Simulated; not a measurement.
**V_Br-H2 (−1) in a 54-atom cell of KBr (Fm-3m)**

Wanted: the geometry of V_Br-H2 at charge −1 in KBr (Fm-3m), and the states that it brings. We take a cell of 54 host atoms with 1 Br taken out and 2 H put in.

Program: an electronic-structure code. Level of theory: plane-wave PAW DFT, PBEsol and r2SCAN; relaxation and single points of a defect supercell at fixed charge in a uniform background. Results are calculated unless marked as measured.

Most raw output is cut from this account.

**1. Starting point**

The cell holds 55 atoms: 27 K, 26 Br and 2 H. Its edges and angles: a = 13.895 Å, b = 13.895 Å, c = 13.895 Å, α = 60.0°, β = 60.0°, γ = 60.0°. It derives from KBr (space group Fm-3m). Nearest the centre at fractional (0.500, 0.500, 0.500): H55 at 1.59 Å, H54 at 1.59 Å, K46 at 3.27 Å, K34 at 3.27 Å, K50 at 3.27 Å, K28 at 3.27 Å, K44 at 3.27 Å, K32 at 3.27 Å. The cell carries charge −1.

Known beforehand: the electronic dielectric constant, 2.62, and the static one, 5.31, from a response run on this crystal (DFPT, PBEsol) at that run's own cell.

The cell's shortest repeat is 13.9 Å.

**2. Relaxation, PBEsol**

Random displacements of about 0.05 Å break the site symmetry at the start, so that the relaxation can reach a distorted minimum if there is one. Forces are taken at one point at (¼, ¼, ¼). The cell holds 1 electron more than the neutral one, with a uniform background that keeps it neutral on the whole.

Input file qm1.relax/input.yaml:

```yaml
crystal:
  lattice:
    - [0.0, 9.82489774, 9.82489774]
    - [9.82489774, 0.0, 9.82489774]
    - [9.82489774, 9.82489774, 0.0]
  atoms:
    - { symbol: K, position: [0.0, 0.0, 0.0] }
    - { symbol: Br, position: [0.16666667, 0.16666667, 0.16666667] }
    - { symbol: K, position: [0.0, 0.0, 0.33333333] }
    - { symbol: Br, position: [0.16666667, 0.16666667, 0.5] }
    - { symbol: K, position: [0.0, 0.0, 0.66666667] }
    - { symbol: Br, position: [0.16666667, 0.16666667, 0.83333333] }
    - { symbol: K, position: [0.0, 0.33333333, 0.0] }
    - { symbol: Br, position: [0.16666667, 0.5, 0.16666667] }
    - { symbol: K, position: [0.0, 0.33333333, 0.33333333] }
    - { symbol: Br, position: [0.16666667, 0.5, 0.5] }
    - { symbol: K, position: [0.0, 0.33333333, 0.66666667] }
    - { symbol: Br, position: [0.16666667, 0.5, 0.83333333] }
    - { symbol: K, position: [0.0, 0.66666667, 0.0] }
    - { symbol: Br, position: [0.16666667, 0.83333333, 0.16666667] }
    - { symbol: K, position: [0.0, 0.66666667, 0.33333333] }
    - { symbol: Br, position: [0.16666667, 0.83333333, 0.5] }
    - { symbol: K, position: [0.0, 0.66666667, 0.66666667] }
    - { symbol: Br, position: [0.16666667, 0.83333333, 0.83333333] }
    - { symbol: K, position: [0.33333333, 0.0, 0.0] }
    - { symbol: Br, position: [0.5, 0.16666667, 0.16666667] }
    - { symbol: K, position: [0.33333333, 0.0, 0.33333333] }
    - { symbol: Br, position: [0.5, 0.16666667, 0.5] }
    - { symbol: K, position: [0.33333333, 0.0, 0.66666667] }
    - { symbol: Br, position: [0.5, 0.16666667, 0.83333333] }
    - { symbol: K, position: [0.33333333, 0.33333333, 0.0] }
    - { symbol: Br, position: [0.5, 0.5, 0.16666667] }
    - { symbol: K, position: [0.33333333, 0.33333333, 0.33333333] }
    - { symbol: K, position: [0.33333333, 0.33333333, 0.66666667] }
    - { symbol: Br, position: [0.5, 0.5, 0.83333333] }
    - { symbol: K, position: [0.33333333, 0.66666667, 0.0] }
    - { symbol: Br, position: [0.5, 0.83333333, 0.16666667] }
    - { symbol: K, position: [0.33333333, 0.66666667, 0.33333333] }
    - { symbol: Br, position: [0.5, 0.83333333, 0.5] }
    - { symbol: K, position: [0.33333333, 0.66666667, 0.66666667] }
    - { symbol: Br, position: [0.5, 0.83333333, 0.83333333] }
    - { symbol: K, position: [0.66666667, 0.0, 0.0] }
    - { symbol: Br, position: [0.83333333, 0.16666667, 0.16666667] }
    - { symbol: K, position: [0.66666667, 0.0, 0.33333333] }
    - { symbol: Br, position: [0.83333333, 0.16666667, 0.5] }
    - { symbol: K, position: [0.66666667, 0.0, 0.66666667] }
    - { symbol: Br, position: [0.83333333, 0.16666667, 0.83333333] }
    - { symbol: K, position: [0.66666667, 0.33333333, 0.0] }
    - { symbol: Br, position: [0.83333333, 0.5, 0.16666667] }
    - { symbol: K, position: [0.66666667, 0.33333333, 0.33333333] }
    - { symbol: Br, position: [0.83333333, 0.5, 0.5] }
    - { symbol: K, position: [0.66666667, 0.33333333, 0.66666667] }
    - { symbol: Br, position: [0.83333333, 0.5, 0.83333333] }
    - { symbol: K, position: [0.66666667, 0.66666667, 0.0] }
    - { symbol: Br, position: [0.83333333, 0.83333333, 0.16666667] }
    - { symbol: K, position: [0.66666667, 0.66666667, 0.33333333] }
    - { symbol: Br, position: [0.83333333, 0.83333333, 0.5] }
    - { symbol: K, position: [0.66666667, 0.66666667, 0.66666667] }
    - { symbol: Br, position: [0.83333333, 0.83333333, 0.83333333] }
    - { symbol: H, position: [0.580666, 0.419334, 0.580666] }
    - { symbol: H, position: [0.580666, 0.580666, 0.419334] }
  host:
    repeats: [3, 3, 3]
    atoms:
      - { symbol: K, position: [0.0, 0.0, 0.0] }
      - { symbol: Br, position: [0.5, 0.5, 0.5] }
total_charge: -1
basis:
  ecutwfc: 420
  xc_grid: 2
hamiltonian:
  xc: pbesol
  pseudopotentials: { kind: paw, paw: { folder: soft_1 }, xc_functional: pbe }
kpoints:
  mp_grid: { grid: [1, 1, 1], shift: [0.25, 0.25, 0.25] }
scf:
  occupations: { method: fixed }
  max_iter: 60
output:
  forces: true
  charged_corrections:
    epsilon: 2.62
    static_epsilon: 5.31
    defect_position: [0.5, 0.5, 0.5]
relax:
  f_tol: 0.02
  max_steps: 80
  random_displacement: { amplitude: 0.05, seed: 2494 }
checkpoint:
  write: "../qm1.relax.run"
  compress: false
  write_wavefunctions: true
  write_every: 100000
```

Started as:

```console
$ dft run input.yaml --threads 4 --pin off --max-ram 15073MiB --backend cpu --events-out ev --progress --plain --runs-dir out
```

It took 75 s on 4 threads of Arm Neoverse V1, shared host; peak memory 2.6 GiB.

Residual by cycle:

cycle, log10 residual and a bar from the least value:
```
        1        1.8 ##############################
        6        0.1 ##################
       12       -1.0 ###########
       17       -0.7 #############
       22        0.9 ########################
       28       -1.1 #########
       33       -1.1 #########
       39       -1.2 #########
       44       -1.3 #########
       49       -1.3 ########
       55       -2.5 
       60       -1.9 ####
```

After 60 cycles the residual stands at 0.013, against 0.077 at cycle 31 and a least value of 0.0022. The cap of 60 cycles in the input ended the loop.

The program's message: “Error: did not converge after 60 iterations: dr2 = 1.34e-2 (threshold 1.00e-5), under the density mixer `msr1`, which `scf.mixing.algorithm: auto` chose by the deck's other keys (type `scf.mixing.algo …”

**3. Geometry**

Run again with a Fermi–Dirac width of 0.01 eV in place of fixed occupations.

qm1.relax_smeared/input.yaml, as its differences from qm1.relax/input.yaml of step 2:

```diff
@@ -76,3 +76,3 @@
 scf:
-  occupations: { method: fixed }
+  occupations: { method: fermi_dirac, width: 0.01 }
   max_iter: 60
@@ -89,3 +89,3 @@
 checkpoint:
-  write: "../qm1.relax.run"
+  write: "../qm1.relax_smeared.run"
   compress: false
```

It took 3.2 min on 4 threads; peak memory 2.9 GiB; 12 min of CPU time.

Step by step:

| step | energy less that of the first step (eV) | largest force component (eV/Å) |
| --- | --- | --- |
| 1 | 0.0000 | 4.1629 |
| 2 | -1.8199 | 1.4669 |
| 3 | -2.6403 | 1.0144 |
| 4 | -3.2414 | 0.8245 |
| 5 | -3.7037 | 0.5532 |
| 6 | -4.0026 | 0.3114 |
| 7 | -4.1520 | 0.2656 |
| 8 | -4.2697 | 0.1348 |
| 9 | -4.3263 | 0.0244 |
| 10 | -4.3291 | 0.0059 |

The atoms that moved most (Å, from the sites as typed, ahead of the random displacement, the mean shift of all atoms taken out):

| atom | dx | dy | dz | length |
| --- | --- | --- | --- | --- |
| H54 | -0.003 | -0.551 | -0.976 | 1.120 |
| H55 | 0.004 | -0.971 | -0.551 | 1.117 |
| K44 | 1.033 | 0.031 | 0.032 | 1.034 |
| K34 | -1.032 | 0.032 | 0.028 | 1.033 |
| Br24 | 0.003 | 0.196 | -0.139 | 0.240 |
| Br31 | -0.002 | -0.138 | 0.196 | 0.239 |
| K32 | 0.000 | -0.045 | 0.177 | 0.183 |
| K28 | 0.000 | 0.176 | -0.048 | 0.183 |

The largest force component ends at 0.0059 eV/Å, within the tolerance of 0.02 eV/Å. The energy fell by 4.33 eV, counted from the randomly displaced start.

The atoms nearest to the centre after the run:

| atom | distance (Å) |
| --- | --- |
| H55 | 1.419 |
| H54 | 1.422 |
| K34 | 2.237 |
| K44 | 2.249 |
| K32 | 3.326 |
| K28 | 3.328 |
| K46 | 3.383 |
| K50 | 3.385 |

Neighbours of the added atoms: H54: K28 2.50, K46 2.50, K44 2.65 Å; H55: K50 2.50, K32 2.50, K34 2.65 Å.

**4. Single point**

Defect states can disperse in a cell of this size, so the energy is taken again at a 2×2×2 shifted mesh, on the relaxed structure. This run also reports how far each state near the gap is spread.

The sampling is now a 2×2×2 shifted mesh.

Input file qm1.point/input.yaml:

```yaml
crystal:
  checkpoint: "../qm1.relax_smeared.run"
  host: checkpoint
total_charge: -1
basis:
  ecutwfc: 420
  xc_grid: 2
hamiltonian:
  xc: pbesol
  pseudopotentials: { kind: paw, paw: { folder: soft_1 }, xc_functional: pbe }
kpoints:
  mp_grid: { grid: [2, 2, 2], shift: [0.5, 0.5, 0.5] }
scf:
  occupations: { method: fermi_dirac, width: 0.01 }
  max_iter: 60
output:
  forces: true
  eigenvalues: true
  charged_corrections:
    epsilon: 2.62
    static_epsilon: 5.31
    defect_position: [0.5, 0.5, 0.5]
  eigenstates: { localisation: true }
  populations: true
  band_densities: [{ bands: [v1, v1] }, { bands: [c1, c1] }]
  write_density: true
  write_potential: true
  volumetric_format: npy
checkpoint:
  read: "../qm1.relax_smeared.run"
  write: "../qm1.point.run"
  compress: false
  write_wavefunctions: false
  write_every: 100000
```

The job ended after 2.6 min (4 threads; peak memory 8.2 GiB; 10 min of CPU time).

Under PBEsol at a 2×2×2 shifted mesh the largest force component on this structure is 0.00 eV/Å.

From eigenstates.tsv, first k-point; energies on the run's zero. The participation number counts the atoms that a state is spread over, of 55; bands count from 0.

| spin | band | energy (eV) | occupation | participation | largest share on | share |
| --- | --- | --- | --- | --- | --- | --- |
| both | 208 | 0.904 | 2.00 | 15.6 | Br37 | 0.15 |
| both | 209 | 0.921 | 2.00 | 17.6 | Br24 | 0.10 |
| both | 210 | 1.007 | 2.00 | 12.7 | Br37 | 0.15 |
| both | 211 | 1.007 | 2.00 | 11.0 | Br24 | 0.18 |
| both | 212 | 2.596 | 2.00 | 3.2 | H55 | 0.40 |
| both | 213 | 3.503 | 2.00 | 3.0 | H54 | 0.41 |
| both | 214 | 5.602 | 0.00 | 52.7 | K11 | 0.03 |
| both | 215 | 6.590 | 0.00 | 53.0 | Br45 | 0.03 |
| both | 216 | 6.898 | 0.00 | 37.5 | K34 | 0.05 |
| both | 217 | 6.974 | 0.00 | 52.4 | K1 | 0.03 |
| both | 218 | 7.002 | 0.00 | 49.0 | K11 | 0.03 |

Under PBEsol at the first k-point of a 2×2×2 shifted mesh, the highest filled state is spread over 3 of 55 atoms, and the lowest empty one, 2.10 eV above it, is spread over 53 of 55 atoms.

Valence electrons by atom (Löwdin), nearest atoms first, with the excess over far atoms of the same element, which can also hold differences between inequivalent host sites (the log counts sites from 0):

| atom | distance from the centre (Å) | electrons | excess |
| --- | --- | --- | --- |
| H55 | 1.42 | 1.611 | - |
| H54 | 1.42 | 1.611 | - |
| K34 | 2.24 | 8.310 | 0.024 |
| K44 | 2.25 | 8.310 | 0.024 |
| K32 | 3.33 | 8.312 | 0.026 |
| K28 | 3.33 | 8.312 | 0.026 |
| K46 | 3.38 | 8.312 | 0.026 |
| K50 | 3.38 | 8.312 | 0.026 |

Smooth density of the highest filled band in the bc plane at fractional x = 0.500, through the centre, with atoms of Br and H within 0.45 Å of it.

Ten steps, logarithmic in the rise over the least value, from '0' (0.00 Å⁻³) to '9' (0.61 Å⁻³), each cell a mean:
```
000000000000000000000000000000000000000
001111000000000000000000000000000000000
001121000000000000000000000000000000000
000000011000000000000000000000000000000
000000122100000000000000000000000000000
000000011000111000000000000000000000000
000000000011222211000000000000000000000
000000000013455543110000000000000000000
000000000013468875321000000000000000000
000000000012457997531000000000000000000
000000000001235676521000000000000000000
000000000000112333210112110000000000000
000000000000000110002454432100000000000
000000000000000000024678754210000000000
000000000000000000013579975321000000000
000000000000000000012356765421000000000
000000000000000000000123444321000000000
000000000000000000000001122110000000000
000000000000000000000000000000111100000
000000000000000000000000000000122100000
000000000000000000000000000000010011000
000000000000000000000000000000000012110
000000000000000000000000000000000001110
000000000000000000000000000000000000000
```
Columns run along b (13.9 Å), rows up along c (13.9 Å). Atoms in or near the plane, at fractional coordinates: Br at (0.17, 0.17), Br at (0.17, 0.50), Br at (0.15, 0.85), Br at (0.50, 0.17), Br at (0.50, 0.83), Br at (0.85, 0.15), Br at (0.83, 0.50), Br at (0.83, 0.83), H at (0.40, 0.60), H at (0.60, 0.40).

Smooth density of the lowest empty band in the bc plane at fractional x = 0.500, through the centre, with atoms of Br and H within 0.45 Å of it.

Ten steps, logarithmic in the rise over the least value, from '0' (0.04 × 1e-3 Å⁻³) to '9' (9.52 × 1e-3 Å⁻³), each cell a mean:
```
100013455555555443444555555554445554432
202454334555554323322455555432222344443
313677642455554246776324555423676523454
542465454134554336657742455533776663345
554335555212344322446752355543467775245
555543222100122332124442345555334664235
566555431000000122332333445555554333345
555555543100234321233444555555555555555
554444443210357864212344555544444555555
543233233321247997521234454432232345555
531467641232124677542112344432566522455
542377444123321234443321123321455774245
554247766413333211234554312232145686224
555432455423444431124688742123223565224
555554332334455443212579974112333333344
555555555455555544321235664201344455555
555444555555555444333211221000234555555
543223234555554332222222110000012345555
543367753355554235643123333210244324555
553267667334554336745532444431355554345
554336777623555424777752345543245467424
445432456423555543256652345555434677511
234454433334555555432223455565553223200
223345555555555555554444555555555432111
```
Columns run along b (13.9 Å), rows up along c (13.9 Å). Atoms in or near the plane, at fractional coordinates: Br at (0.17, 0.17), Br at (0.17, 0.50), Br at (0.15, 0.85), Br at (0.50, 0.17), Br at (0.50, 0.83), Br at (0.85, 0.15), Br at (0.83, 0.50), Br at (0.83, 0.83), H at (0.40, 0.60), H at (0.60, 0.40).

Valence density in the bc plane at fractional x = 0.500, through the centre, with atoms of Br and H within 0.45 Å of it. It is the smooth field of the valence electrons, not physical close to the nuclei.

Ten even steps from '0' (0.0 e/Å³) to '9' (1.2 e/Å³), each cell a mean:
```
000110000000000000000000000000000000000
012465310000000123321000000012332100000
013797873100000148986310000014898631000
001593178300000148715841000014871584100
000147898410000014876972000001486597200
000002344210000000246652000000025775210
000000000000000000001111000000000111100
000000000000001000000000000000000000000
000000000000013421000000000000000000000
001233210000013983100000000012232100000
001489863100000232100000000014798631000
001486158410000000000000000013871584100
000148669720000000000011000001487597310
000002467521000000000145310000024775310
000000011110000000000139831000000111100
000000000000000000000001221000000000000
000000000000000000000000000000000000000
001233210000000122321000000000111000000
001489863100000147986310000002467521000
001387158410000138715841000002696685100
000148659730000014865973000001377159510
000002467521000000257753100000025898520
000000011110000000001111000000001233210
000000000000000000000000000000000000000
```
Columns run along b (13.9 Å), rows up along c (13.9 Å). Atoms in or near the plane, at fractional coordinates: Br at (0.17, 0.17), Br at (0.17, 0.50), Br at (0.15, 0.85), Br at (0.50, 0.17), Br at (0.50, 0.83), Br at (0.85, 0.15), Br at (0.83, 0.50), Br at (0.83, 0.83), H at (0.40, 0.60), H at (0.60, 0.40).

**5. Levels and charges at this geometry, r2SCAN**

r2SCAN on the same structure is run to see how far the result rests on the functional, though not on the errors that semilocal functionals share; the sampling changes too, to one point at (¼, ¼, ¼), so differences hold both changes. This run also reports how far each state near the gap is spread.

The sampling is now one point at (¼, ¼, ¼).

Input file qm1.r2scan/input.yaml:

```yaml
crystal:
  checkpoint: "../qm1.relax_smeared.run"
  host: checkpoint
total_charge: -1
basis:
  ecutwfc: 500
  xc_grid: 2
hamiltonian:
  xc: r2scan
  pseudopotentials: { kind: paw, paw: { folder: soft_1 } }
kpoints:
  mp_grid: { grid: [1, 1, 1], shift: [0.25, 0.25, 0.25] }
scf:
  occupations: { method: fermi_dirac, width: 0.01 }
  max_iter: 60
output:
  forces: true
  eigenvalues: true
  charged_corrections:
    epsilon: 2.62
    static_epsilon: 5.31
    defect_position: [0.5, 0.5, 0.5]
  eigenstates: { localisation: true }
  populations: true
  band_densities: [{ bands: [v1, v1] }, { bands: [c1, c1] }]
  write_density: true
  write_potential: true
  volumetric_format: npy
  elf: true
checkpoint:
  write: "../qm1.r2scan.run"
  compress: false
  write_wavefunctions: false
  write_every: 100000
```

Wall time 77 s (4 threads); peak memory 4.1 GiB; 5 min of CPU time.

Under r2SCAN at one point at (¼, ¼, ¼) the largest force component on this structure is 0.04 eV/Å.

Under r2SCAN at one point at (¼, ¼, ¼), the highest filled state is spread over 3 of 55 atoms, and the lowest empty one, 2.72 eV above it, is spread over 53 of 55 atoms.

Smooth density of the highest filled band in the bc plane at fractional x = 0.500, through the centre, with atoms of Br and H within 0.45 Å of it.

Values in units of 1e-1 Å⁻³, 13 rows by 16 columns, each cell a mean:
```
0.0 0.0 0.0 0.0 0.0 0.0 0.0 0.0 0.0 0.0 0.0 0.0 0.0 0.0 0.0 0.0
0.0 0.1 0.0 0.0 0.0 0.0 0.0 0.0 0.0 0.0 0.0 0.0 0.0 0.0 0.0 0.0
0.0 0.0 0.0 0.1 0.0 0.0 0.0 0.0 0.0 0.0 0.0 0.0 0.0 0.0 0.0 0.0
0.0 0.0 0.0 0.0 0.0 0.2 0.1 0.0 0.0 0.0 0.0 0.0 0.0 0.0 0.0 0.0
0.0 0.0 0.0 0.0 0.1 1.1 2.3 0.4 0.0 0.0 0.0 0.0 0.0 0.0 0.0 0.0
0.0 0.0 0.0 0.0 0.0 0.5 3.0 0.9 0.0 0.0 0.0 0.0 0.0 0.0 0.0 0.0
0.0 0.0 0.0 0.0 0.0 0.0 0.1 0.1 0.1 0.3 0.1 0.0 0.0 0.0 0.0 0.0
0.0 0.0 0.0 0.0 0.0 0.0 0.0 0.0 0.5 3.7 1.5 0.1 0.0 0.0 0.0 0.0
0.0 0.0 0.0 0.0 0.0 0.0 0.0 0.0 0.1 0.9 1.2 0.2 0.0 0.0 0.0 0.0
0.0 0.0 0.0 0.0 0.0 0.0 0.0 0.0 0.0 0.0 0.1 0.0 0.0 0.0 0.0 0.0
0.0 0.0 0.0 0.0 0.0 0.0 0.0 0.0 0.0 0.0 0.0 0.0 0.1 0.1 0.0 0.0
0.0 0.0 0.0 0.0 0.0 0.0 0.0 0.0 0.0 0.0 0.0 0.0 0.0 0.0 0.1 0.0
0.0 0.0 0.0 0.0 0.0 0.0 0.0 0.0 0.0 0.0 0.0 0.0 0.0 0.0 0.0 0.0
```
Columns run along b (13.9 Å), rows up along c (13.9 Å). Atoms in or near the plane, at fractional coordinates: Br at (0.17, 0.17), Br at (0.17, 0.50), Br at (0.15, 0.85), Br at (0.50, 0.17), Br at (0.50, 0.83), Br at (0.85, 0.15), Br at (0.83, 0.50), Br at (0.83, 0.83), H at (0.40, 0.60), H at (0.60, 0.40).

From the caveats of place-levels on the PBEsol run of this state at a 2×2×2 shifted mesh, each cut to its opening words:

- charge −1: its alignment with the host at atomic sites is doubtful: the cell is too small to show whether the defect's potential has decayed: take a larger one

**6. Outcome**

| Item | Value |
| --- | --- |
| charge | −1 |
| total moment | none, the run has no spin polarisation |
| energy gained in the first finished relaxation of this state as set up | 4.33 eV, from the start as set up |
| largest displacement from the places given at the start (PBEsol) | 1.12 Å |
| atoms nearest to the centre (PBEsol) | H 1.42, H 1.42, K 2.24, K 2.25, K 3.33, K 3.33, K 3.38, K 3.38 Å |
| correction by place-levels, image charge and alignment (PBEsol) | 0.41 eV |
| highest filled state at the first k-point (PBEsol, 2×2×2 shifted mesh) | spread over 3 of 55 atoms |
| lowest empty state at the first k-point (PBEsol, 2×2×2 shifted mesh) | 2.10 eV above it, spread over 53 of 55 atoms |
| highest filled state at the first k-point (r2SCAN, one point at (¼, ¼, ¼)) | spread over 3 of 55 atoms |
| lowest empty state at the first k-point (r2SCAN, one point at (¼, ¼, ¼)) | 2.72 eV above it, spread over 53 of 55 atoms |

What this shows: At charge −1 the cell relaxes by 4.33 eV from its start (a figure that depends in part on that start) in its first finished relaxation; after the last one (PBEsol) atoms stand up to 1.12 Å from the places given at the start; at the first k-point (PBEsol, 2×2×2 shifted mesh) the highest filled state is spread over 3 of 55 atoms and the lowest empty one lies 2.10 eV above it. place-levels (PBEsol) holds charge −1 at 0 μB (lowest) and 2 μB (1.39 eV over the lowest), and puts (0/−1) at 4.01 eV above the valence top, with a gap of 4.34 eV. The energy fell by 4.329 eV from the randomly displaced start; against the sites as typed, H54 ends farthest off, by 1.12 Å, once the mean shift is taken out. Against a neutral run at the same places, place-levels reads the difference in charge as narrow (1.63 Å where it is widest against the cell, wide from 1.96 Å); the carrier so read can be that of either run. Fixed occupations did not converge here, and a width of 0.01 eV did. What this leaves open (PBEsol results): PBEsol makes the gap too small and tends to spread out bound carriers.

[Logs are printed without paths, hosts, clocks, repeated set-up lines and the standing remarks that a program may print on its own settings, such as how far it seeks lower states.]

[Hosts, paths, dates, database ids (printed as entryN), source tags and the programs' standing remarks are cut or masked in the printed files.]

[A defect's name tells the site on which it was built; relaxed atoms can leave that site.]

[For some hosts the program warned that the k-mesh of the response run may be too coarse for force constants and the static dielectric constant; such warnings are not shown here.]
